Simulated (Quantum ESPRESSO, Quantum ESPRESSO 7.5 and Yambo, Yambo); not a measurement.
## PbI2 (P-3m1): G0W0 with Yambo, start to end

Aim: the G0W0 gap of PbI2 (P-3m1) on PBE, step by step.

Program: Quantum ESPRESSO 7.5 and Yambo 5.3.0. Level of theory: PBE and many-body steps on it, plane waves. Results are calculated unless marked as measured.

## Step 1: The starting structure

It takes space group P-3m1 (No. 164, trigonal). The conventional cell has a = 4.555 Å, b = 4.555 Å, c = 6.977 Å, α = 90.00°, β = 90.00°, γ = 120.00°. Nearest to Pb lie 6 I at 3.21 Å. Nearest to I lie 3 Pb at 3.21 Å. Farther neighbours and most contacts between anions are not listed.

Coordinates:

```cif
data_structure
_symmetry_space_group_name_H-M 'P-3m1'
_symmetry_Int_Tables_number 164
_cell_length_a 4.5550
_cell_length_b 4.5550
_cell_length_c 6.9770
_cell_angle_alpha 90.000
_cell_angle_beta 90.000
_cell_angle_gamma 120.000
_cell_volume 125.36
loop_
_atom_site_label
_atom_site_type_symbol
_atom_site_symmetry_multiplicity
_atom_site_Wyckoff_symbol
_atom_site_fract_x
_atom_site_fract_y
_atom_site_fract_z
_atom_site_occupancy
Pb1 Pb 1 a 0.00000 0.00000 0.00000 1
I1 I 2 d 0.33333 0.66667 0.26500 1
```

The cell and positions come from the Crystallography Open Database and are kept as given unless a step says otherwise. Spin-orbit coupling is left out unless a step names it.

## Step 2: Ground state

This step: Quantum ESPRESSO 7.5; DFT, PBE, plane waves, norm-conserving pseudopotentials.

The ground-state density comes first.

The input, pw.in:

```
&control
  calculation = 'scf'
  prefix = 'x'
  outdir = 'o'
  pseudo_dir = 'pseudo'
/
&system
  ibrav = 0
  nat = 3
  ntyp = 2
  ecutwfc = 76.0
  nbnd = 41
  force_symmorphic = .true.
/
&electrons
  conv_thr = 1e-10
  electron_maxstep = 80
  mixing_beta = 0.5
/
ATOMIC_SPECIES
  Pb 207.2 Pb.upf
  I 126.9 I.upf
CELL_PARAMETERS angstrom
  4.5550000000 0.0000000000 0.0000000000
  -2.2775000000 3.9447457142 0.0000000000
  0.0000000000 0.0000000000 6.9770000000
ATOMIC_POSITIONS crystal
  Pb 0.0000000000 0.0000000000 0.0000000000
  I 0.3333333333 0.6666666667 0.2650000000
  I 0.6666666667 0.3333333333 0.7350000000
K_POINTS automatic
  6 6 4 0 0 0
```

Command:

```sh
$ OMP_NUM_THREADS=1 mpirun -n 32 pw.x -nk 8 -in pw.in > pw.out
```

Output:

```text
Program PWSCF v.7.5 starts

     This program is part of the open-source Quantum ESPRESSO suite
     for quantum simulation of materials; please cite
         "P. Giannozzi et al., J. Phys.:Condens. Matter 21 395502 (2009);
         "P. Giannozzi et al., J. Phys.:Condens. Matter 29 465901 (2017);
         "P. Giannozzi et al., J. Chem. Phys. 152 154105 (2020);
     in publications or presentations arising from this work. More details at
     Message from routine setup:
     using ibrav=0 with symmetry is DISCOURAGED, use correct ibrav instead

     bravais-lattice index     =            0
     lattice parameter (alat)  =       8.6077  a.u.
     unit-cell volume          =     846.0046 (a.u.)^3
     number of atoms/cell      =            3
     number of atomic types    =            2
     number of electrons       =        72.00
     number of Kohn-Sham states=           41
     kinetic-energy cutoff     =      76.0000  Ry
     charge density cutoff     =     304.0000  Ry
     scf convergence threshold =      1.0E-10
     mixing beta               =       0.5000
     number of iterations used =            8  plain     mixing
     Exchange-correlation= PBE
                           (   1   4   3   4   0   0   0)

     celldm(1)=   8.607702  celldm(2)=   0.000000  celldm(3)=   0.000000
     celldm(4)=   0.000000  celldm(5)=   0.000000  celldm(6)=   0.000000

     crystal axes: (cart. coord. in units of alat)
               a(1) = (   1.000000   0.000000   0.000000 )
               a(2) = (  -0.500000   0.866025   0.000000 )
               a(3) = (   0.000000   0.000000   1.531723 )

     reciprocal axes: (cart. coord. in units 2 pi/alat)
               b(1) = (  1.000000  0.577350 -0.000000 )
               b(2) = (  0.000000  1.154701  0.000000 )
               b(3) = (  0.000000 -0.000000  0.652859 )
     Pseudo is Norm-conserving + core correction, Zval = 22.0
     Generated using ONCVPSP code by D. R. Hamann
     Using radial grid of 1692 points,  7 beta functions with:
     Pseudo is Norm-conserving + core correction, Zval = 25.0
     Generated using ONCVPSP code by D. R. Hamann
     Using radial grid of 1188 points,  8 beta functions with:
     Pb               22.00   207.20000     Pb( 1.00)
     I                25.00   126.90000     I ( 1.00)

     12 Sym. Ops., with inversion, found

   Cartesian axes

     site n.     atom                  positions (alat units)
         1        Pb     tau(   1) = (   0.0000000   0.0000000   0.0000000  )
         2        I      tau(   2) = (  -0.0000000   0.5773503   0.4059067  )
         3        I      tau(   3) = (   0.5000000   0.2886751   1.1258167  )

     number of k points=    24
                       cart. coord. in units 2pi/alat
        k(    1) = (   0.0000000   0.0000000   0.0000000), wk =   0.0138889
        k(    2) = (   0.0000000   0.0000000   0.1632148), wk =   0.0277778
        k(    3) = (   0.0000000   0.0000000  -0.3264297), wk =   0.0138889
        k(    4) = (   0.0000000   0.1924501   0.0000000), wk =   0.0833333
        k(    5) = (   0.0000000   0.1924501   0.1632148), wk =   0.0833333
        k(    6) = (   0.0000000   0.1924501  -0.3264297), wk =   0.0833333
        k(    7) = (   0.0000000   0.3849002   0.0000000), wk =   0.0833333
        k(    8) = (   0.0000000   0.3849002   0.1632148), wk =   0.0833333
        k(    9) = (   0.0000000   0.3849002  -0.3264297), wk =   0.0833333
        k(   10) = (   0.0000000  -0.5773503   0.0000000), wk =   0.0416667
     [... 12 further rows ...]
        k(   23) = (   0.0000000   0.3849002  -0.1632148), wk =   0.0833333
        k(   24) = (  -0.1666667   0.4811252  -0.1632148), wk =   0.1666667

     Dense  grid:    75703 G-vectors     FFT dimensions: (  48,  48,  75)

     Initial potential from superposition of free atoms

     starting charge      71.9977, renormalised to      72.0000
     Starting wfcs are   39 randomized atomic wfcs +    2 random wfcs

     per-process dynamical memory:    23.6 Mb

     Self-consistent Calculation

     iteration #  1     ecut=    76.00 Ry     beta= 0.50

     Threshold (ethr) on eigenvalues was too large:
     Diagonalizing with lowered threshold

     total energy              =   -1670.36624445 Ry
     estimated scf accuracy    <       0.05476758 Ry

     iteration #  2     ecut=    76.00 Ry     beta= 0.50

     total energy              =   -1670.37632593 Ry
     estimated scf accuracy    <       0.01731730 Ry

     iteration #  3     ecut=    76.00 Ry     beta= 0.50

     total energy              =   -1670.38030855 Ry
     estimated scf accuracy    <       0.00177137 Ry

     iteration #  4     ecut=    76.00 Ry     beta= 0.50

     total energy              =   -1670.38059797 Ry
     estimated scf accuracy    <       0.00011753 Ry

     iteration #  5     ecut=    76.00 Ry     beta= 0.50

     total energy              =   -1670.38061310 Ry
     estimated scf accuracy    <       0.00001086 Ry

     iteration #  6     ecut=    76.00 Ry     beta= 0.50

     total energy              =   -1670.38061519 Ry
     estimated scf accuracy    <       0.00000041 Ry

     iteration #  7     ecut=    76.00 Ry     beta= 0.50

     total energy              =   -1670.38061533 Ry
     estimated scf accuracy    <       0.00000010 Ry

     iteration #  8     ecut=    76.00 Ry     beta= 0.50

     total energy              =   -1670.38061535 Ry
     estimated scf accuracy    <          4.3E-09 Ry

     iteration #  9     ecut=    76.00 Ry     beta= 0.50

     total energy              =   -1670.38061536 Ry
     estimated scf accuracy    <          1.1E-09 Ry

     iteration # 10     ecut=    76.00 Ry     beta= 0.50

     End of self-consistent calculation

          k = 0.0000 0.0000 0.0000 (  9463 PWs)   bands (ev):

  -168.0786-168.0785-132.5121-114.9381-114.9380-114.9363-114.9363-114.9363
  -114.9363 -74.2017 -74.1993 -74.1993 -37.3416 -37.3416 -37.3338 -37.3299
   -37.3299 -37.3241 -37.3241 -37.3240 -37.3240 -37.3223  -9.6075  -9.6075
    -9.5930  -9.5852  -9.5852  -5.7207  -4.9765  -0.3858   5.3592   5.4891
     5.4891   5.5794   5.5794   5.8011   8.9823   9.8799   9.8799  12.9263
    14.0297

          k = 0.0000 0.0000 0.1632 (  9415 PWs)   bands (ev):

  -168.0785-168.0785-132.5121-114.9381-114.9379-114.9362-114.9362-114.9362
  -114.9362 -74.2017 -74.1993 -74.1993 -37.3345 -37.3345 -37.3238 -37.3225
   -37.3225 -37.3206 -37.3206 -37.3159 -37.3159 -37.3094  -9.6075  -9.6075
    -9.5930  -9.5852  -9.5852  -5.6532  -5.0747  -0.2900   4.8909   5.4000
     5.4000   5.6897   5.6897   6.2481   8.8619   9.7855   9.7855  13.0511
    13.8558

          k = 0.0000 0.0000-0.3264 (  9468 PWs)   bands (ev):

  -168.0786-168.0785-132.5121-114.9381-114.9380-114.9363-114.9363-114.9362
  -114.9362 -74.2017 -74.1993 -74.1993 -37.3373 -37.3373 -37.3341 -37.3328
   -37.3271 -37.3271 -37.3270 -37.3270 -37.3229 -37.3229  -9.6075  -9.6075
    -9.5930  -9.5852  -9.5852  -5.5537  -5.2046  -0.1917   4.6097   5.3544
     5.3544   5.7571   5.7571   6.5136   8.7378   9.6950   9.6950  12.9550
    13.8827

          k = 0.0000 0.1925 0.0000 (  9437 PWs)   bands (ev):

     [... further k-points ...]

     highest occupied, lowest unoccupied level (ev):     6.5136    8.7378

!    total energy              =   -1670.38061536 Ry
     estimated scf accuracy    <          7.6E-11 Ry

     The total energy is the sum of the following terms:
     one-electron contribution =   -1341.17836905 Ry
     hartree contribution      =     625.75253382 Ry
     xc contribution           =    -226.58692160 Ry
     ewald contribution        =    -728.36785852 Ry

     convergence has been achieved in  10 iterations

     XML data file, charge density, pseudopotentials, collected wavefunctions

=------------------------------------------------------------------------------=
   JOB DONE.
=------------------------------------------------------------------------------=
```

Run time: 6.6 s. Hardware: 32 MPI ranks of Arm Neoverse V2, shared host; peak memory 1.9 GiB; 3.4 min of CPU time.

This step gave:

| Quantity | Value |
| --- | --- |
| total energy | -22726.6861 eV |
| gap | 2.224 eV |
| k of the valence top | 0, 0, -0.5 |
| k of the conduction bottom | 0, 0, -0.5 |
| least direct gap | 2.224 eV |

The gap is direct, at (0.000, 0.000, -0.500).

## Step 3: Bands along the symmetry lines

Levels along a band path, at the cheap level, show where the edges lie and whether the meshes to come will hold them.

The input, pw.in:

```
&control
  calculation = 'bands'
  prefix = 'x'
  outdir = 'o'
  pseudo_dir = 'pseudo'
/
&system
  ibrav = 0
  nat = 3
  ntyp = 2
  ecutwfc = 76.0
  nbnd = 42
  force_symmorphic = .true.
/
&electrons
  conv_thr = 1e-9
  electron_maxstep = 80
  diago_full_acc = .true.
  diago_thr_init = 5e-6
/
ATOMIC_SPECIES
  Pb 207.2 Pb.upf
  I 126.9 I.upf
CELL_PARAMETERS angstrom
  4.5550000000 0.0000000000 0.0000000000
  -2.2775000000 3.9447457142 0.0000000000
  0.0000000000 0.0000000000 6.9770000000
ATOMIC_POSITIONS crystal
  Pb 0.0000000000 0.0000000000 0.0000000000
  I 0.3333333333 0.6666666667 0.2650000000
  I 0.6666666667 0.3333333333 0.7350000000
K_POINTS crystal
  75
  0.00000000 0.00000000 0.00000000 1
  0.06250000 0.00000000 0.00000000 1
  0.12500000 0.00000000 0.00000000 1
  0.18750000 0.00000000 0.00000000 1
  0.25000000 0.00000000 0.00000000 1
  0.31250000 0.00000000 0.00000000 1
  0.37500000 0.00000000 0.00000000 1
  0.43750000 0.00000000 0.00000000 1
  0.50000000 0.00000000 0.00000000 1
  0.47916667 0.04166667 0.00000000 1
  0.45833333 0.08333333 0.00000000 1
  0.43750000 0.12500000 0.00000000 1
  0.41666666 0.16666666 0.00000000 1
  0.39583333 0.20833333 0.00000000 1
  0.37500000 0.25000000 0.00000000 1
  0.35416666 0.29166666 0.00000000 1
  0.33333333 0.33333333 0.00000000 1
  0.29166666 0.29166666 0.00000000 1
  0.25000000 0.25000000 0.00000000 1
  0.20833333 0.20833333 0.00000000 1
  0.16666666 0.16666666 0.00000000 1
  0.12500000 0.12500000 0.00000000 1
  0.08333333 0.08333333 0.00000000 1
  0.04166667 0.04166667 0.00000000 1
  0.00000000 0.00000000 0.00000000 1
  0.00000000 0.00000000 0.06250000 1
  0.00000000 0.00000000 0.12500000 1
  0.00000000 0.00000000 0.18750000 1
  0.00000000 0.00000000 0.25000000 1
  0.00000000 0.00000000 0.31250000 1
  0.00000000 0.00000000 0.37500000 1
  0.00000000 0.00000000 0.43750000 1
  0.00000000 0.00000000 0.50000000 1
  0.06250000 0.00000000 0.50000000 1
  0.12500000 0.00000000 0.50000000 1
  0.18750000 0.00000000 0.50000000 1
  0.25000000 0.00000000 0.50000000 1
  0.31250000 0.00000000 0.50000000 1
  0.37500000 0.00000000 0.50000000 1
  0.43750000 0.00000000 0.50000000 1
  0.50000000 0.00000000 0.50000000 1
  0.47916667 0.04166667 0.50000000 1
  0.45833333 0.08333333 0.50000000 1
  0.43750000 0.12500000 0.50000000 1
  0.41666666 0.16666666 0.50000000 1
  0.39583333 0.20833333 0.50000000 1
  0.37500000 0.25000000 0.50000000 1
  0.35416666 0.29166666 0.50000000 1
  0.33333333 0.33333333 0.50000000 1
  0.29166666 0.29166666 0.50000000 1
  0.25000000 0.25000000 0.50000000 1
  0.20833333 0.20833333 0.50000000 1
  0.16666666 0.16666666 0.50000000 1
  0.12500000 0.12500000 0.50000000 1
  0.08333333 0.08333333 0.50000000 1
  0.04166667 0.04166667 0.50000000 1
  0.00000000 0.00000000 0.50000000 1
  0.50000000 0.00000000 0.50000000 1
  0.50000000 0.00000000 0.43750000 1
  0.50000000 0.00000000 0.37500000 1
  0.50000000 0.00000000 0.31250000 1
  0.50000000 0.00000000 0.25000000 1
  0.50000000 0.00000000 0.18750000 1
  0.50000000 0.00000000 0.12500000 1
  0.50000000 0.00000000 0.06250000 1
  0.50000000 -0.00000000 0.00000000 1
  0.33333333 0.33333333 0.50000000 1
  0.33333333 0.33333333 0.43750000 1
  0.33333333 0.33333333 0.37500000 1
  0.33333333 0.33333333 0.31250000 1
  0.33333333 0.33333333 0.25000000 1
  0.33333333 0.33333333 0.18750000 1
  0.33333333 0.33333333 0.12500000 1
  0.33333333 0.33333333 0.06250000 1
  0.33333333 0.33333333 0.00000000 1
```

Command:

```sh
$ OMP_NUM_THREADS=1 mpirun -n 32 pw.x -nk 32 -in pw.in > pw.out
```

Output:

```text
[banner, memory and clock lines left out]
Program PWSCF v.7.5 starts

     Atomic positions and unit cell read from directory:
     o/x.save/

     Message from routine setup:
     using ibrav=0 with symmetry is DISCOURAGED, use correct ibrav instead

     G-vector sticks info

     bravais-lattice index     =            0
     lattice parameter (alat)  =       8.6077  a.u.
     unit-cell volume          =     846.0046 (a.u.)^3
     number of atoms/cell      =            3
     number of atomic types    =            2
     number of electrons       =        72.00
     number of Kohn-Sham states=           42
     kinetic-energy cutoff     =      76.0000  Ry
     charge density cutoff     =     304.0000  Ry
     Exchange-correlation= PBE
                           (   1   4   3   4   0   0   0)

     celldm(1)=   8.607702  celldm(2)=   0.000000  celldm(3)=   0.000000
     celldm(4)=   0.000000  celldm(5)=   0.000000  celldm(6)=   0.000000

     crystal axes: (cart. coord. in units of alat)
               a(1) = (   1.000000   0.000000   0.000000 )
               a(2) = (  -0.500000   0.866025   0.000000 )
               a(3) = (   0.000000   0.000000   1.531723 )

     reciprocal axes: (cart. coord. in units 2 pi/alat)
               b(1) = (  1.000000  0.577350 -0.000000 )
               b(2) = (  0.000000  1.154701  0.000000 )
               b(3) = (  0.000000 -0.000000  0.652859 )
     Pseudo is Norm-conserving + core correction, Zval = 22.0
     Generated using ONCVPSP code by D. R. Hamann
     Using radial grid of 1692 points,  7 beta functions with:
     Pseudo is Norm-conserving + core correction, Zval = 25.0
     Generated using ONCVPSP code by D. R. Hamann
     Using radial grid of 1188 points,  8 beta functions with:
     Pb               22.00   207.20000     Pb( 1.00)
     I                25.00   126.90000     I ( 1.00)

     12 Sym. Ops., with inversion, found

   Cartesian axes

     site n.     atom                  positions (alat units)
         1        Pb     tau(   1) = (   0.0000000   0.0000000   0.0000000  )
         2        I      tau(   2) = (  -0.0000000   0.5773503   0.4059067  )
         3        I      tau(   3) = (   0.5000000   0.2886751   1.1258167  )

     number of k points=    75
                       cart. coord. in units 2pi/alat
        k(    1) = (   0.0000000   0.0000000   0.0000000), wk =   0.0266667
        k(    2) = (   0.0625000   0.0360844   0.0000000), wk =   0.0266667
        k(    3) = (   0.1250000   0.0721688   0.0000000), wk =   0.0266667
[...]
[... 63 further rows ...]
        k(   74) = (   0.3333333   0.5773503   0.0408037), wk =   0.0266667
        k(   75) = (   0.3333333   0.5773503   0.0000000), wk =   0.0266667

     Dense  grid:    75703 G-vectors     FFT dimensions: (  48,  48,  75)

     The potential is recalculated from file :
     o/x.save/charge-density

     Starting wfcs are   39 randomized atomic wfcs +    3 random wfcs

     Band Structure Calculation

     End of band structure calculation

          k = 0.0000 0.0000 0.0000 (  9463 PWs)   bands (ev):

  -168.0786-168.0785-132.5121-114.9381-114.9380-114.9363-114.9363-114.9362
  -114.9362 -74.2017 -74.1993 -74.1993 -37.3416 -37.3416 -37.3338 -37.3299
   -37.3299 -37.3241 -37.3241 -37.3240 -37.3240 -37.3223  -9.6075  -9.6075
    -9.5930  -9.5851  -9.5851  -5.7207  -4.9765  -0.3858   5.3592   5.4891
[...]
14.0297  14.3924

          k = 0.0625 0.0361 0.0000 (  9447 PWs)   bands (ev):

  -168.0785-168.0785-132.5121-114.9381-114.9380-114.9362-114.9362-114.9362
[...]
13.8231  13.9960

          k = 0.1250 0.0722 0.0000 (  9447 PWs)   bands (ev):

  -168.0785-168.0785-132.5121-114.9381-114.9379-114.9363-114.9363-114.9362
[...]
13.5986  13.8341

[...]
k = 0.3333 0.5774 0.0408 (  9498 PWs)   bands (ev):

  -168.0786-168.0786-132.5121-114.9380-114.9380-114.9363-114.9363-114.9363
[...]
13.7290  13.7290

          k = 0.3333 0.5774 0.0000 (  9492 PWs)   bands (ev):

  -168.0786-168.0786-132.5121-114.9380-114.9380-114.9363-114.9363-114.9363
[...]
-9.5819  -9.5819  -9.5796  -4.9003  -4.9003  -0.9865   3.9904   3.9904
     4.1929   4.8950   4.8950   5.8202  10.8289  10.8289  11.1086  12.9528
    13.7088  13.7088

     XML data file, pseudopotentials, collected wavefunctions
```

Elapsed: 5.9 s, on 32 MPI ranks; peak memory 3.5 GiB; 3 min of CPU time.

This step gave:

* gap: 2.224 eV
* k of the valence top: 0, 0, 0.5
* k of the conduction bottom: 0, 0, 0.5
* least direct gap: 2.224 eV

The gap is 2.224 eV, as in the run before at this level.

The electronic bands at the labelled points (eV, zero at the top of the highest filled band):

| point | band 33 | band 34 | band 35 | band 36 | band 37 | band 38 | band 39 | band 40 |
| --- | --- | --- | --- | --- | --- | --- | --- | --- |
| Γ | -1.02 | -0.93 | -0.93 | -0.71 | 2.47 | 3.37 | 3.37 | 6.41 |
| halfway | -1.71 | -0.76 | -0.73 | -0.23 | 2.84 | 3.64 | 3.75 | 5.87 |
| M | -2.09 | -1.57 | -0.78 | -0.38 | 2.88 | 3.71 | 4.75 | 5.10 |
| halfway | -2.30 | -1.50 | -1.30 | -0.50 | 3.61 | 3.97 | 4.69 | 5.57 |
| K | -2.32 | -1.62 | -1.62 | -0.69 | 4.32 | 4.32 | 4.59 | 6.44 |
| halfway | -1.38 | -1.31 | -0.73 | -0.27 | 3.34 | 3.53 | 3.86 | 6.16 |
| Γ | -1.02 | -0.93 | -0.93 | -0.71 | 2.47 | 3.37 | 3.37 | 6.41 |
| halfway | -1.11 | -0.82 | -0.82 | -0.27 | 2.35 | 3.27 | 3.27 | 6.54 |
| A | -1.16 | -0.76 | -0.76 | 0.00 | 2.22 | 3.18 | 3.18 | 6.44 |
| halfway | -1.55 | -1.35 | -0.97 | -0.44 | 3.16 | 3.78 | 4.02 | 6.09 |
| L | -1.73 | -1.34 | -1.14 | -0.66 | 3.25 | 3.76 | 4.16 | 5.83 |
| halfway | -2.20 | -0.93 | -0.85 | -0.39 | 3.38 | 3.69 | 3.98 | 6.37 |
| H | -2.67 | -0.77 | -0.77 | -0.09 | 3.38 | 3.38 | 4.18 | 7.08 |
| halfway | -1.77 | -1.18 | -1.07 | -0.21 | 3.18 | 3.89 | 4.06 | 6.18 |
| A | -1.16 | -0.76 | -0.76 | 0.00 | 2.22 | 3.18 | 3.18 | 6.44 |
| jump to L | -1.73 | -1.34 | -1.14 | -0.66 | 3.25 | 3.76 | 4.16 | 5.83 |
| halfway | -2.00 | -1.13 | -0.95 | -0.74 | 3.11 | 3.93 | 4.18 | 5.45 |
| M | -2.09 | -1.57 | -0.78 | -0.38 | 2.88 | 3.71 | 4.75 | 5.10 |
| jump to H | -2.67 | -0.77 | -0.77 | -0.09 | 3.38 | 3.38 | 4.18 | 7.08 |
| halfway | -2.52 | -1.16 | -1.16 | -0.38 | 3.84 | 3.84 | 4.39 | 6.67 |
| K | -2.32 | -1.62 | -1.62 | -0.69 | 4.32 | 4.32 | 4.59 | 6.44 |

[end of part 1 of 3]

[Paths, hosts, dates, memory and timing lines, banners, echoed tables and standing remarks are left out of the program output.]

[Logs are printed without paths, hosts, clocks, repeated set-up lines and the standing remarks that a program may print on its own settings, such as how far it seeks lower states.]

[Runs of the session that timed out or met a known fault of the program may be left out.]

[Hosts, paths, dates, database ids (printed as entryN), source tags and the programs' standing remarks are cut or masked in the printed files.]
